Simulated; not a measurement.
# Charge state 0 of P_Zn in ZnS (F-43m), part 2 of 2

Wanted: the geometry of P_Zn at charge 0 in ZnS (F-43m), and the states that it brings. We take a cell of 54 host atoms with 1 Zn taken out and 1 P put in.

Plane-wave PAW DFT, r2SCAN; relaxation and single points of a defect supercell.

So far: Starting point; Relaxation, r2SCAN.

## 3. Levels and charges at this geometry

Level of this step: plane-wave PAW DFT, r2SCAN; single point of a neutral defect supercell on the structure relaxed with r2SCAN; PAW set soft_1.

Defect states can disperse in a cell of this size, so the energy is taken again at a 2×2×2 shifted mesh, on the relaxed structure. This run also reports how far each state near the gap is spread, and the spin density at the nuclei.

The sampling is now a 2×2×2 shifted mesh.

File q0_M1.point/input.yaml:

```yaml
crystal:
  checkpoint: "../q0_M1.relax.run"
  host: checkpoint
basis:
  ecutwfc: 500
  xc_grid: 2
hamiltonian:
  xc: r2scan
  pseudopotentials: { kind: paw, paw: { folder: soft_1 } }
kpoints:
  mp_grid: { grid: [2, 2, 2], shift: [0.5, 0.5, 0.5] }
magnetization:
  spin_polarized: true
  initial_magnetization: 1
  spin_locking: { lock_magnetization: hard }
scf:
  occupations: { method: fermi_dirac, width: 0.01 }
  max_iter: 80
output:
  forces: true
  eigenvalues: true
  charged_corrections:
    epsilon: 6.09
    static_epsilon: 9.21
    defect_position: [0.666667, 0.333333, 0.666667]
  eigenstates: { localisation: true }
  populations: true
  efg: {}
  band_densities: [{ bands: [v1, v1] }, { bands: [c1, c1] }]
  write_density: true
  write_potential: true
  volumetric_format: npy
checkpoint:
  read: "../q0_M1.relax.run"
  write: "../q0_M1.point.run"
  compress: false
  write_wavefunctions: false
  write_every: 100000
```

Started as:

```
$ dft run input.yaml --threads 4 --pin off --max-ram 15073MiB --backend cpu --events-out ev --progress --plain --runs-dir out
```

Numbers of over 12 decimals in the logs are rounded to 6 here.

The program printed:

```text
[...]
crystal.checkpoint: the structure is that of <dir>, a `relax` run, at its step 10: its result, under r2scan at a charge of 0 e; 54 atoms read, 0 with a starting moment; crystal.structure_sha256 for this input is
[...]
Crystal: 54 atoms, lattice volume = 1057.178 Å³
Basis set: ecut = 500 eV, 26813 PW (Γ), exchange–correlation on 180×180×180 points (8 copies of the dense FFT grid, shifted against one another)
Bands: 294, of which v1, the nominal top of the filled ones, is band 240 counted from 1 (239 counted from 0)
Symmetry: 1 space group operations
[...]
k-points: 4 of 8 (time reversal used)
[...]
Stability of the state it starts from, as read at its close in the collinear treatment: not read, because the mixer in use, unlike msr1, does not test its closes by its own steps (another_mixer); its run was given moments
Starting moments: Σ|m| = 1 μB on 54 of 54 sites; this step starts from the density that it was given
[...]
SCF iter  11: F=-111732.319891 eV  HF=-111732.319891 eV  |F-HF|=3.87e-9  |Δ(HF+E_count)|=   3.46e-8  Δρ=1.01e-6 (↑1.01e-6 ↓1.01e-6)  dr2=3.33e-8  dr2_τ=4.77e-10  dr2_m=4.29e-10  M=1.000 μB ∫|m|=1.137 μB  ethr=1.76e-11  ⟨swp⟩=9.6  Hψ=16688  notcnv=0
SCF 1 converged in 11 iterations: F = -111732.319891 eV  dr2 = 3.33e-8
[...]
this state was not tested for a lower state beside it, because the mixer in use, unlike msr1, does not test its closes by its own steps (another_mixer; see scf.mixing.algorithm and scf.lower_state_search)
SCF converged after 11 iterations
Magnetization: 1.0000 μB (240.0000 up, 239.0000 down)
Absolute magnetization: 1.1416 μB (∫|ρ↑−ρ↓|, with the PAW one-centre terms)
[...]
Per-site moments (μB) at R_I (Å): [(0.000239464, 0.961997), (-0.000242043, 0.959289), (-1.4543647360345569e-5, 0.961249), [... 51 left out ...]
Free energy (F): -111732.319891 eV
[...]
Internal energy: -111732.319891 eV  (E = F + TS)
E sigma→0 (E₀):  -111732.319891 eV
Fermi energy:    7.152733 (↑ 7.603665, ↓ 6.996846) eV
[...]
--- Forces (eV/Å), atoms counted from 1 ---
  atom   1  Zn     0.02984317     0.01871284     0.02956388
  atom   2  S      0.01189321    -0.03387912     0.01104489
  [... 6 atoms left out ...]
  atom   9  Zn     0.04109353     0.00556996     0.01441300
  [... 12 atoms left out ...]
  atom  22  S     -0.04251686    -0.04132751    -0.04377630
  [... 1 atom left out ...]
  atom  24  S     -0.00000565    -0.01376342    -0.16248350
  [... 3 atoms left out ...]
  atom  28  S     -0.01609794    -0.13814523    -0.01690702
  atom  29  Zn     0.02376064     0.03169457     0.03349336
  [... 10 atoms left out ...]
  atom  40  S     -0.16741658    -0.01046244     0.00104426
  atom  41  Zn     0.03319052     0.02194406     0.03299520
  [... 3 atoms left out ...]
  atom  45  Zn     0.03303779     0.03084423     0.02409841
  [... 1 atom left out ...]
  atom  47  P      0.10958662     0.09238493     0.10560001
  [... 3 atoms left out ...]
  atom  51  Zn    -0.00173150     0.03622446     0.02102028
  [... 3 atoms left out ...]
  max |Σ_I F_I| component: 1.41e-3 eV/Å
--- PAW observables at the nuclei: V_zz in 10²¹ V/m², potentials from the cell's mean, atoms counted from 1 ---
  [... 16 lines on atoms farther from the defect left out ...]
  atom   9  Zn V_zz =    +1.912925   η = 0.5466   by run symmetry: allowed
            electrostatic potential = -3942.282421 V   contact ρ = 169878.502286 e/Å³   contact ρ_s (e/Å³): all electrons -0.026944, valence -0.026393
  [... 24 lines on atoms farther from the defect left out ...]
  atom  22  S  V_zz =    -2.860849   η = 0.0011   by run symmetry: allowed
[...]
atom  24  S  V_zz =    +4.609225   η = 0.2504   by run symmetry: allowed
[...]
atom  28  S  V_zz =    +4.115345   η = 0.2877   by run symmetry: allowed
[...]
atom  29  Zn V_zz =    -2.716287   η = 0.2246   by run symmetry: allowed
[...]
atom  40  S  V_zz =    +4.675592   η = 0.2468   by run symmetry: allowed
[...]
atom  41  Zn V_zz =    -2.718659   η = 0.2478   by run symmetry: allowed
[...]
atom  45  Zn V_zz =    -2.720654   η = 0.2258   by run symmetry: allowed
[...]
atom  47  P  V_zz =   -15.095971   η = 0.0042   by run symmetry: allowed
[...]
atom  51  Zn V_zz =    +1.692732   η = 0.6634   by run symmetry: allowed
[...]
--- Band table (eV; the first three rows and the last of 8) ---
[...]
[... further k-points left out ...]
--- Löwdin populations: 54 sites ---
  site symbol       q [e]    m [muB]
     0     Zn     10.6747     0.0001
     1      S      7.1280    -0.0006
  [... 6 atoms left out ...]
     8     Zn     10.6735    -0.0002
  [... 12 atoms left out ...]
    21      S      7.0504     0.1158
  [... 1 atom left out ...]
    23      S      6.8098     0.0443
  [... 3 atoms left out ...]
    27      S      6.8228     0.0445
    28     Zn     10.6779     0.0004
  [... 10 atoms left out ...]
    39      S      6.8079     0.0444
    40     Zn     10.6778     0.0005
  [... 3 atoms left out ...]
    44     Zn     10.6779     0.0004
  [... 1 atom left out ...]
    46      P      4.8476     0.6790
  [... 3 atoms left out ...]
    50     Zn     10.6728    -0.0002
  [... 3 atoms left out ...]
  spilling = 0.010637 (of n_electrons = 479.000000)
--- Band densities, each state counted as filled ---
  window                                       electrons  max residual (eV)  cut levels
  bands: [v1, v1]                    1.000000 + 1.000000             3.8e-4           0
  bands: [c1, c1]                    1.000000 + 1.000000             1.5e-4           0
```

Run time: 8.1 min. Hardware: 4 threads of Arm Neoverse V1, shared host; peak memory 8.1 GiB.

Under r2SCAN at a 2×2×2 shifted mesh the largest force component on this structure is 0.17 eV/Å, so it isn't at rest in these settings.

From eigenstates.tsv, first k-point; energies on the run's zero. The participation number counts the atoms that a state is spread over, of 54; bands count from 0.

| spin | band | energy (eV) | occupation | participation | largest share on | share |
| --- | --- | --- | --- | --- | --- | --- |
| down | 233 | 5.068 | 1.00 | 17.7 | S22 | 0.19 |
| down | 234 | 5.075 | 1.00 | 37.5 | S22 | 0.06 |
| down | 235 | 5.076 | 1.00 | 37.6 | S22 | 0.06 |
| down | 236 | 5.489 | 1.00 | 36.1 | S22 | 0.05 |
| down | 237 | 5.490 | 1.00 | 36.2 | S22 | 0.05 |
| down | 238 | 5.841 | 1.00 | 6.8 | P47 | 0.21 |
| down | 239 | 7.731 | 0.00 | 3.6 | P47 | 0.51 |
| down | 240 | 8.754 | 0.00 | 6.1 | P47 | 0.35 |
| down | 241 | 8.780 | 0.00 | 6.0 | P47 | 0.35 |
| down | 242 | 8.808 | 0.00 | 51.6 | Zn1 | 0.03 |
| down | 243 | 9.499 | 0.00 | 48.6 | Zn11 | 0.03 |
| up | 234 | 5.066 | 1.00 | 38.2 | S22 | 0.06 |
| up | 235 | 5.066 | 1.00 | 38.3 | S22 | 0.06 |
| up | 236 | 5.481 | 1.00 | 36.5 | S22 | 0.05 |
| up | 237 | 5.481 | 1.00 | 36.5 | S22 | 0.05 |
| up | 238 | 5.597 | 1.00 | 7.2 | P47 | 0.21 |
| up | 239 | 6.509 | 1.00 | 4.4 | P47 | 0.43 |
| up | 240 | 8.634 | 0.00 | 5.7 | P47 | 0.36 |
| up | 241 | 8.661 | 0.00 | 5.7 | P47 | 0.37 |
| up | 242 | 8.799 | 0.00 | 51.3 | Zn1 | 0.03 |
| up | 243 | 9.489 | 0.00 | 48.9 | Zn11 | 0.03 |
| up | 244 | 9.646 | 0.00 | 44.8 | Zn21 | 0.05 |

Under r2SCAN at the first k-point of a 2×2×2 shifted mesh, the highest filled state is spin up, spread over 4 of 54 atoms, and the lowest empty one, 1.22 eV above it, is spin down, spread over 4 of 54 atoms.

Löwdin populations of the atoms near the centre, and their excess over far atoms of the same element, which can also hold differences between inequivalent host sites (the log counts sites from 0):

| atom | distance from the centre (Å) | electrons | excess |
| --- | --- | --- | --- |
| P47 | 0.83 | 4.848 | - |
| S22 | 2.19 | 7.050 | -0.081 |
| S40 | 2.48 | 6.808 | -0.324 |
| S24 | 2.49 | 6.810 | -0.322 |
| S28 | 2.50 | 6.823 | -0.309 |
| Zn45 | 3.73 | 10.678 | 0.003 |
| Zn41 | 3.74 | 10.678 | 0.003 |
| Zn29 | 3.74 | 10.678 | 0.003 |

The largest moments in the atoms' spheres: P47 0.35, S22 0.08, S40 0.03, S24 0.03, S28 0.03, S4 0.01 μB.

Contact couplings A = (2/3) μ0 ge μB gN μN ρs / (2S h), for each element's most abundant magnetic isotope:

| atom | isotope | distance from the centre (Å) | contact spin density (e/Å³) | A (MHz) |
| --- | --- | --- | --- | --- |
| P47 | 31P | 0.83 | 2.29 | 615.2 |
| S22 | 33S | 2.19 | 1.48 | 75.1 |
| S4 | 33S | 5.84 | 0.129 | 6.6 |
| S20 | 33S | 5.83 | 0.129 | 6.6 |
| S34 | 33S | 5.84 | 0.128 | 6.5 |
| S30 | 33S | 4.45 | 0.0673 | 3.4 |
| S46 | 33S | 4.44 | 0.0670 | 3.4 |
| S40 | 33S | 2.48 | 0.0661 | 3.4 |
| S24 | 33S | 2.49 | 0.0655 | 3.3 |
| S42 | 33S | 4.45 | 0.0628 | 3.2 |

Spin density in the ac plane at fractional y = 0.333, through the centre, with atoms of Zn and P within 0.45 Å of it.

Ten even steps from '_' (0.00 e/Å³) to '@' (0.32 e/Å³), each cell a mean:
```
________________________________________________________________
________________________________________________________________
________________________________________________________________
________________________________________________________________
____________________________________________....________________
______________________________________....____::::..____________
______________________________________::**++..__....____________
______________________________________..++@@%%::________________
________________________________________..==##++..______________
____________________________________________..::..______________
________________________________________________________________
________________________________________________________________
________________________________________________________________
________________________________________________________________
________________________________________________________________
________________________________________________________________
________________________________________________________________
________________________________________________________________
________________________________________________________________
________________________________________________________________
________________________________________________________________
________________________________________________________________
________________________________________________________________
________________________________________________________________
```
Columns run along a (11.4 Å), rows up along c (11.4 Å). Atoms in or near the plane, at fractional coordinates: Zn at (0.00, 0.00), Zn at (0.00, 0.33), Zn at (0.01, 0.67), Zn at (0.33, 0.00), Zn at (0.33, 0.33), Zn at (0.34, 0.66), Zn at (0.67, 0.01), Zn at (0.66, 0.34), P at (0.70, 0.70).

Valence density in the ac plane at fractional y = 0.333, through the centre, with atoms of Zn and P within 0.45 Å of it. It is the smooth field of the valence electrons, not physical close to the nuclei.

Values in e/Å³, 13 rows by 16 columns, each cell a mean:
```
 7  1  0  0  1  7  1  0  1  0  3  4  0  0  0  2
 0  0  0  1  1  0  0  0  0  1  0  0  0  0  1  0
 0  0  0  0  0  0  0  0  0  0  1  0  0  0  0  0
 3  0  0  0  1  4  0  0  0  0  1  0  0  0  0  3
15  1  0  0  1 16  4  0  0  0  0  1  1  0  0  4
 0  0  0  1  1  0  0  0  1  1  0  0  0  0  1  0
 0  0  0  0  0  0  0  0  0  1  0  0  0  0  0  0
 0  0  0  0  1  1  0  0  0  1  2  0  0  0  0  1
14  0  0  0  3 18  2  0  0  1 16  5  0  0  0  8
 3  1  0  1  0  2  1  0  1  1  1  1  0  1  1  1
 0  0  0  1  1  0  0  0  0  1  0  0  0  0  1  0
 0  0  0  0  0  0  0  0  0  0  0  0  0  0  0  0
 8  0  0  0  4 13  1  0  0  1 14  4  0  0  0  8
```
Columns run along a (11.4 Å), rows up along c (11.4 Å). Atoms in or near the plane, at fractional coordinates: Zn at (0.00, 0.00), Zn at (0.00, 0.33), Zn at (0.01, 0.67), Zn at (0.33, 0.00), Zn at (0.33, 0.33), Zn at (0.34, 0.66), Zn at (0.67, 0.01), Zn at (0.66, 0.34), P at (0.70, 0.70).

Electrostatic potential energy in the ac plane at fractional y = 0.333, through the centre, with atoms of Zn and P within 0.45 Å of it. With pseudopotentials it is smooth inside the atoms' cores, unlike the true potential.

Ten even steps from '_' (-58 eV) to '@' (10 eV), each cell a mean:
```
__..++%%@@@@@@@@%%==..__::##@@@@@@@@@@%%==..__--##@@@@@@@@%%**::
++==**%%@@%%##%%%%%%**++++##@@@@%%##%%@@%%##++**%%@@%%%%%%%%%%##
@@@@@@@@@@%%##**##@@@@@@@@@@@@@@%%####%%@@@@@@@@@@@@@@%%**##%%@@
@@@@@@@@@@@@%%%%%%%%@@@@@@@@@@@@@@@@%%%%@@@@@@@@@@@@@@@@%%%%%%@@
@@@@@@@@@@@@@@@@@@@@@@@@@@@@@@@@@@@@@@@@%%%%%%@@@@@@@@@@@@@@@@@@
%%@@@@@@@@@@@@@@%%%%%%@@@@@@@@@@@@@@@@%%**====**%%@@@@@@@@%%%%##
--**@@@@@@@@@@@@##==--++##@@@@@@@@@@@@@@**::::::++%%@@@@@@##==::
__..**@@@@@@@@@@##::____--##@@@@@@@@@@@@%%++--::--##@@@@@@%%--__
____==%%@@@@@@@@%%**..__..++%%@@@@@@@@@@@@@@##++++##%%@@@@@@##--
++==**%%@@%%####%%%%##====**%%@@%%####%%@@@@@@@@%%@@@@%%%%%%@@%%
@@@@@@@@@@@@##**##%%@@@@%%@@@@@@%%##**##@@@@@@@@@@@@@@%%####%%@@
@@@@@@@@@@@@@@%%%%%%@@@@@@@@@@@@@@%%%%%%%%@@@@@@@@@@@@@@%%%%%%@@
@@@@@@@@@@@@@@@@@@@@@@@@@@@@@@@@@@@@@@@@@@@@@@@@@@@@@@@@@@@@@@@@
@@@@@@@@@@@@@@@@%%##%%@@@@@@@@@@@@@@%%##**%%@@@@@@@@@@@@@@@@%%%%
++##@@@@@@@@@@%%++--::++%%@@@@@@@@@@##--..::++%%@@@@@@@@@@##==--
__--##@@@@@@@@@@**..____==%%@@@@@@@@%%==____..++%%@@@@@@@@##--__
____==%%@@@@@@@@%%++..__::**@@@@@@@@@@%%==....==##@@@@@@@@%%**..
====++%%@@%%##%%%%%%##++++##@@@@%%##%%%%%%##****%%@@%%%%##%%%%##
@@%%%%@@@@%%##**##@@@@@@@@@@@@@@%%##**%%@@@@@@@@@@@@@@##**##%%@@
@@@@@@@@@@@@@@%%%%%%@@@@@@@@@@@@@@%%%%%%@@@@@@@@@@@@@@@@%%%%%%@@
@@@@@@@@@@@@@@@@@@@@@@@@@@@@@@@@@@@@@@@@@@@@@@@@@@@@@@@@@@@@@@@@
@@@@@@@@@@@@@@@@%%##%%@@@@@@@@@@@@@@%%####%%@@@@@@@@@@@@@@%%%%%%
==##@@@@@@@@@@%%++::::++%%@@@@@@@@@@%%==::::++%%@@@@@@@@@@**--::
__::##@@@@@@@@%%++______++%%@@@@@@@@%%==____..++%%@@@@@@@@##::__
```
Columns run along a (11.4 Å; values clipped at the 3rd and 97th percentile), rows up along c (11.4 Å). Atoms in or near the plane, at fractional coordinates: Zn at (0.00, 0.00), Zn at (0.00, 0.33), Zn at (0.01, 0.67), Zn at (0.33, 0.00), Zn at (0.33, 0.33), Zn at (0.34, 0.66), Zn at (0.67, 0.01), Zn at (0.66, 0.34), P at (0.70, 0.70).

From the caveats of place-levels on the r2SCAN run of this state at a 2×2×2 shifted mesh, each cut to its opening words:

- charge 0 (1 μB): flagged: stability check not made

## 4. Results

```
charge                                                                 : 0
total moment                                                           : 1.00 μB, locked in the input
energy gained in the first finished relaxation of this state as set up : 1.53 eV, from the randomly displaced start
largest displacement from the ideal sites                              : 0.84 Å
neighbours of P47                                                      : S 2.35, S 2.35, S 2.37, S 3.03, Zn 3.22, Zn 3.22, Zn 3.22 Å
move of P47 off its site                                               : 0.84 Å
highest filled state at the first k-point                              : spin up, spread over 4 of 54 atoms
lowest empty state at the first k-point                                : 1.22 eV above it, spin down, spread over 4 of 54 atoms
```

What this shows: At charge 0 the cell relaxes by 1.53 eV from its start (a figure that depends in part on that start) in its first finished relaxation; after the last one (r2SCAN) atoms stand up to 0.84 Å from the ideal sites; at the first k-point the highest filled state is spread over 4 of 54 atoms and the lowest empty one lies 1.22 eV above it. place-levels (r2SCAN) holds charge 0 at 1 μB, and puts (+1/0) at 1.35 eV and (0/−1) at 2.19 eV above the valence top, with a gap of 2.70 eV. The energy fell by 1.535 eV from the randomly displaced start; against the sites as typed, P47 ends farthest off, by 0.84 Å, once the mean shift is taken out. P47 ends 0.83 Å from where it was put, so the defect's name tells the start alone. What this leaves open: r2SCAN makes the gap too small and tends to spread out bound carriers; force components of up to 0.17 eV/Å remain in a run at the final settings.

[Logs are printed without paths, hosts, clocks, repeated set-up lines and the standing remarks that a program may print on its own settings, such as how far it seeks lower states.]

[Hosts, paths, dates, database ids (printed as entryN), source tags and the programs' standing remarks are cut or masked in the printed files.]

[A defect's name tells the site on which it was built; relaxed atoms can leave that site.]

[For some hosts the program warned that the k-mesh of the response run may be too coarse for force constants and the static dielectric constant; such warnings are not shown here.]
